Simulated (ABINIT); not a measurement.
## A GW chain in ABINIT: Mg2Ge (Fm-3m)

How does a plane-wave GW calculation on Mg2Ge (Fm-3m) run from the first input to the gap?

Method: PBE and many-body steps on it, plane waves, in ABINIT 10.8.3.

The database entry behind the starting cell differs from later determinations by our own check (0.1 to 0.3 % short, probably kX units), so it need not match the best structure at ambient conditions.

## (1) The structure

It takes space group Fm-3m (No. 225, cubic). Conventional cell: a = 6.378 Å, b = 6.378 Å, c = 6.378 Å, α = 90.00°, β = 90.00°, γ = 90.00°. Nearest to Mg lie 4 Ge at 2.76 Å. Nearest to Ge lie 8 Mg at 2.76 Å. Farther neighbours are not listed.

As a file:

```cif
data_structure
_symmetry_space_group_name_H-M 'Fm-3m'
_symmetry_Int_Tables_number 225
_cell_length_a 6.3780
_cell_length_b 6.3780
_cell_length_c 6.3780
_cell_angle_alpha 90.000
_cell_angle_beta 90.000
_cell_angle_gamma 90.000
_cell_volume 259.45
loop_
_atom_site_label
_atom_site_type_symbol
_atom_site_symmetry_multiplicity
_atom_site_Wyckoff_symbol
_atom_site_fract_x
_atom_site_fract_y
_atom_site_fract_z
_atom_site_occupancy
Mg1 Mg 8 c 0.25000 0.75000 0.75000 1
Ge1 Ge 4 a 0.00000 0.00000 0.00000 1
```

The cell and positions come from the Crystallography Open Database and are kept as given unless a step says otherwise.

## (2) Ground state

This step: ABINIT 10.8.3; DFT, PBE, plane waves, norm-conserving pseudopotentials.

The ground-state density comes first.

Contents of run.abi:

```
acell 3*1.0 Angstrom
rprim 
  -0.000000000000 3.189000000000 3.189000000000
  3.189000000000 -0.000000000000 3.189000000000
  3.189000000000 3.189000000000 -0.000000000000
ntypat 2
znucl 12 32
natom 3
typat 1 1 2
xred 
  0.250000000000 0.250000000000 0.250000000000
  0.750000000000 0.750000000000 0.750000000000
  0.000000000000 0.000000000000 0.000000000000
pp_dirpath "pseudos"
pseudos "Mg.upf, Ge.upf"
ecut 56
ngkpt 6 6 6
nshiftk 1
shiftk 0 0 0
kptopt 1
chksymbreak 0
nband 26
occopt 1
tolvrs 1e-10
nstep 60
prtwf 0
optforces 0
optstress 0
indata_prefix "in"
outdata_prefix "out"
tmpdata_prefix "tmp"
```

The run is started by

```console
> OMP_NUM_THREADS=1 mpirun -n 4 abinit run.abi > log
```

Numbers of over 12 decimals in the logs are rounded to 6 here.

What it wrote:

```text
.Version 10.8.3 of ABINIT. v10.8.2 released Aug 2026.

 Symmetries : space group Fm -3 m (#225); Bravais cF (face-center cubic)
================================================================================
 Values of the parameters that define the memory need of the present run
     intxc =       0    ionmov =       0      iscf =       7    lmnmax =       6
     lnmax =       6     mgfft =      60  mpssoang =       3    mqgrid =    3001
     natom =       3  nloc_mem =       1    nspden =       1   nspinor =       1
    nsppol =       1      nsym =      48    n1xccc =    2501    ntypat =       2
    occopt =       1   xclevel =       2
-    mband =          26        mffmem =           1         mkmem =           4
       mpw =        8800          nfft =      216000          nkpt =          16
================================================================================
  Rough estimation (10% accuracy) of disk space for files :
================================================================================

--------------------------------------------------------------------------------
------------- Echo of variables that govern the present computation ------------
--------------------------------------------------------------------------------
 -outvars: echo values of preprocessed input variables --------
            acell      1.8897261259E+00  1.8897261259E+00  1.8897261259E+00 Bohr

      chksymbreak           0
             ecut      5.60000000E+01 Hartree
-          fftalg         312

              ixc     -101130
              kpt      0.00000000E+00  0.00000000E+00  0.00000000E+00
                       1.66666667E-01  0.00000000E+00  0.00000000E+00
                       3.33333333E-01  0.00000000E+00  0.00000000E+00
                       5.00000000E-01  0.00000000E+00  0.00000000E+00
                       1.66666667E-01  1.66666667E-01  0.00000000E+00
                       3.33333333E-01  1.66666667E-01  0.00000000E+00
                       5.00000000E-01  1.66666667E-01  0.00000000E+00
                      -3.33333333E-01  1.66666667E-01  0.00000000E+00
                      -1.66666667E-01  1.66666667E-01  0.00000000E+00
   [... 5 further rows ...]
                      -3.33333333E-01  3.33333333E-01  1.66666667E-01
                      -3.33333333E-01  5.00000000E-01  1.66666667E-01
         kptrlatt        6    0    0      0    6    0      0    0    6
          kptrlen      5.11351618E+01
P           mkmem           4
            natom           3
            nband          26
            ngfft          60      60      60
             nkpt          16
            nstep          60
             nsym          48
           ntypat           2
              occ      2.000000  2.000000  2.000000  2.000000  2.000000  2.000000
                       2.000000  2.000000  2.000000  2.000000  2.000000  2.000000
                       2.000000  2.000000  2.000000  2.000000  2.000000  2.000000
                       2.000000  2.000000  2.000000  0.000000  0.000000  0.000000
                       0.000000  0.000000
        optforces           0
        optstress           0
            prtwf           0
            rprim     -0.0000000000E+00  3.1890000000E+00  3.1890000000E+00
[...]
spgroup         225

           tolvrs      1.00000000E-10

             xred      2.5000000000E-01  2.5000000000E-01  2.5000000000E-01
[...]
znucl       12.00000   32.00000

================================================================================

 chkinp: Checking input parameters for consistency.

================================================================================
== DATASET  1 ==================================================================
-   mpi_nproc: 4, omp_nthreads: 1 (-1 if OMP is not activated)

--- !DatasetInfo
iteration_state: {dtset: 1, }
dimensions: {natom: 3, nkpt: 16, mband: 26, nsppol: 1, nspinor: 1, nspden: 1, mpw: 8800, }
cutoff_energies: {ecut:  56.0, pawecutdg:  -1.0, }
electrons: {nelect:   4.20000000E+01, charge:   0.00000000E+00, occopt:   1.00000000E+00, tsmear:   1.00000000E-02, }

 Real(R)+Recip(G) space primitive vectors, cartesian coordinates (Bohr,Bohr^-1):
 R(1)=  0.0000000  6.0263366  6.0263366  G(1)= -0.0829691  0.0829691  0.0829691
 R(2)=  6.0263366  0.0000000  6.0263366  G(2)=  0.0829691 -0.0829691  0.0829691
 R(3)=  6.0263366  6.0263366  0.0000000  G(3)=  0.0829691  0.0829691 -0.0829691
 Unit cell volume ucvol=  4.3771372E+02 bohr^3
 Angles (23,13,12)=  6.00000000E+01  6.00000000E+01  6.00000000E+01 degrees

 getcut: wavevector=  0.0000  0.0000  0.0000  ngfft=  60  60  60
         ecut(hartree)=     56.000   => boxcut(ratio)=   2.08989

--- Pseudopotential description ------------------------------------------------
- Mg Generated using ONCVPSP code by D. R. Hamann
- 12.00000  10.00000  171031                  znucl, zion, pspdat
12 -101130 1 -1 1510                          pspcod,pspxc,lmax,lloc,mmax
     nproj     2     2     0
  pspatm : epsatm=    9.22893308
         --- l  ekb(1:nproj) -->
[...]
pspatm: atomic psp has been read  and splines computed

- Ge Generated using ONCVPSP code by D. R. Hamann
- 32.00000  22.00000  171031                  znucl, zion, pspdat
12 -101130 2 -1 1560                          pspcod,pspxc,lmax,lloc,mmax
     nproj     2     2     2
  pspatm : epsatm=   22.66992952
         --- l  ekb(1:nproj) -->
[...]
pspatm: atomic psp has been read  and splines computed

   1.72736742E+03                                ecore*ucvol(ha*bohr**3)
--------------------------------------------------------------------------------

_setup2: Arith. and geom. avg. npw (full set) are    8762.319    8762.309

================================================================================

--- !BeginCycle
iteration_state: {dtset: 1, }
solver: {iscf: 7, nstep: 60, nline: 4, wfoptalg: 0, }
tolerances: {tolvrs: 1.00E-10, }

     iter   Etot(hartree)      deltaE(h)  residm     vres2
 ETOT  1  -396.34604057274    -3.963E+02 1.095E+00 7.244E+02
 ETOT  2  -398.15824151621    -1.812E+00 6.790E-02 3.170E+03
 ETOT  3  -398.40252668550    -2.443E-01 2.405E-03 7.375E+02
 ETOT  4  -398.46453849185    -6.201E-02 2.542E-03 1.987E+01
 ETOT  5  -398.46673724359    -2.199E-03 1.639E-04 1.036E+00
 ETOT  6  -398.46681082964    -7.359E-05 5.542E-05 1.568E-03
 ETOT  7  -398.46681079152     3.812E-08 1.483E-05 1.677E-03
 ETOT  8  -398.46681091352    -1.220E-07 6.978E-05 1.583E-04
 ETOT  9  -398.46681092772    -1.420E-08 8.669E-06 1.421E-05
 ETOT 10  -398.46681092891    -1.189E-09 1.243E-04 6.470E-08
 ETOT 11  -398.46681092888     3.348E-11 1.203E-05 6.753E-10
 ETOT 12  -398.46681092887     1.876E-12 1.801E-04 3.408E-12

 At SCF step   12       vres2   =  3.41E-12 < tolvrs=  1.00E-10 =>converged.

--- !ResultsGS
iteration_state: {dtset: 1, }
comment   : Summary of ground state results
lattice_vectors:
- [ -0.0000000,   6.0263366,   6.0263366, ]
- [  6.0263366,  -0.0000000,   6.0263366, ]
- [  6.0263366,   6.0263366,  -0.0000000, ]
lattice_lengths: [   8.52253,    8.52253,    8.52253, ]
lattice_angles: [ 60.000,  60.000,  60.000, ] # degrees, (23, 13, 12)
lattice_volume:   4.3771372E+02
convergence: {deltae:  1.876E-12, res2:  3.408E-12, residm:  1.801E-04, diffor:  0.000E+00, }
etotal    :  -3.98466811E+02
entropy   :   0.00000000E+00
fermie    :   1.82424901E-01
cartesian_stress_tensor: null
pressure_GPa: null
xred      :
- [  2.5000E-01,   2.5000E-01,   2.5000E-01, Mg]
- [  7.5000E-01,   7.5000E-01,   7.5000E-01, Mg]
- [  0.0000E+00,   0.0000E+00,   0.0000E+00, Ge]
cartesian_forces: null
force_length_stats: {min: null, max: null, mean: null, }

 Integrated electronic density in atomic spheres:
 ------------------------------------------------
 Atom  Sphere_radius  Integrated_density
[...]
2        2.00000          8.29504452
    3        2.00000         19.57767698
================================================================================

 ----iterations are completed or convergence reached----

 Mean square residual over all n,k,spin=   43.580E-08; max=  18.006E-05
 reduced coordinates (array xred) for    3 atoms
       0.250000000000      0.250000000000      0.250000000000
       0.750000000000      0.750000000000      0.750000000000
       0.000000000000      0.000000000000      0.000000000000
 rms dE/dt=  0.0000E+00; max dE/dt=  0.0000E+00; dE/dt below (all hartree)
    1       0.000000000000      0.000000000000      0.000000000000
    2       0.000000000000      0.000000000000      0.000000000000
    3       0.000000000000      0.000000000000      0.000000000000

 cartesian coordinates (angstrom) at end:
    1      1.594500     1.594500     1.594500
    2      4.783500     4.783500     4.783500
    3      0.000000     0.000000     0.000000
 length scales=  1.889726125908  1.889726125908  1.889726125908 bohr
              =  1.000000000000  1.000000000000  1.000000000000 angstroms
 prteigrs : about to open file out_EIG
 Fermi (or HOMO) energy (hartree) =   0.18242   Average Vxc (hartree)=  -0.34152
 Eigenvalues (hartree) for nkpt=  16  k points:
 kpt#   1, nband= 26, wtk=  0.00463, kpt=  0.0000  0.0000  0.0000 (reduced coord)
  -5.80048   -3.85741   -3.85741   -3.85741   -2.61608   -2.61597   -1.39517   -1.39517
  -1.39517   -1.39467   -1.39467   -1.39467   -0.68688   -0.68688   -0.68688   -0.68622
  -0.68622   -0.17647    0.18242    0.18242    0.18242    0.22084    0.28571    0.28571
   0.28571    0.40768
 prteigrs : prtvol=0 or 1, do not print more k-points.

--- !EnergyTerms
iteration_state     : {dtset: 1, }
comment             : Components of total free energy in Hartree
kinetic             :  2.01821718366812E+02
hartree             :  1.73734337201377E+02
xc                  : -4.34315208201681E+01
Ewald energy        : -1.68414749635494E+02
psp_core            :  3.94634062563900E+00
local_psp           : -4.57915678571502E+02
non_local_psp       : -1.08207258095538E+02
total_energy        : -3.98466810928874E+02
total_energy_eV     : -1.08428342983899E+04
band_energy         : -6.85278606351401E+01

== END DATASET(S) ==============================================================
================================================================================

 -outvars: echo values of variables after computation  --------
           etotal     -3.9846681093E+02
            nband          26
             nkpt          16
          spgroup         225
 [... the other variables as echoed above ...]

 Calculation completed.
```

Wall time 28 s (4 MPI ranks of Intel Xeon 6975P-C (Granite Rapids), shared host); peak memory 0.52 GiB.

This step gave:

- total energy: -10842.8343 eV
- gap: 0.1350 eV
- k of the valence top: 0, 0, 0
- k of the conduction bottom: 0.5, 0.5, 0
- least direct gap: 1.045 eV

The gap is indirect, with the least direct gap 0.91 eV higher.

(Part 1 of 3 ends here.)

[Paths, hosts, dates, memory and timing lines, banners, echoed tables and standing remarks are left out of the program output.]

[Logs are printed without paths, hosts, clocks, repeated set-up lines and the standing remarks that a program may print on its own settings, such as how far it seeks lower states.]

[Runs of the session that timed out or met a known fault of the program may be left out.]

[Hosts, paths, dates, database ids (printed as entryN), source tags and the programs' standing remarks are cut or masked in the printed files.]

[G0W0 gaps are taken among the corrected bands and points alone; a level outside them can change the order at an edge.]

[Where the unnamed code stands beside ABINIT at settings called matched, ABINIT's density can come from a denser mesh and the files from another edition; pairs whose starting gaps differed by over 0.03 eV were left out, so agreement reads better than it is.]
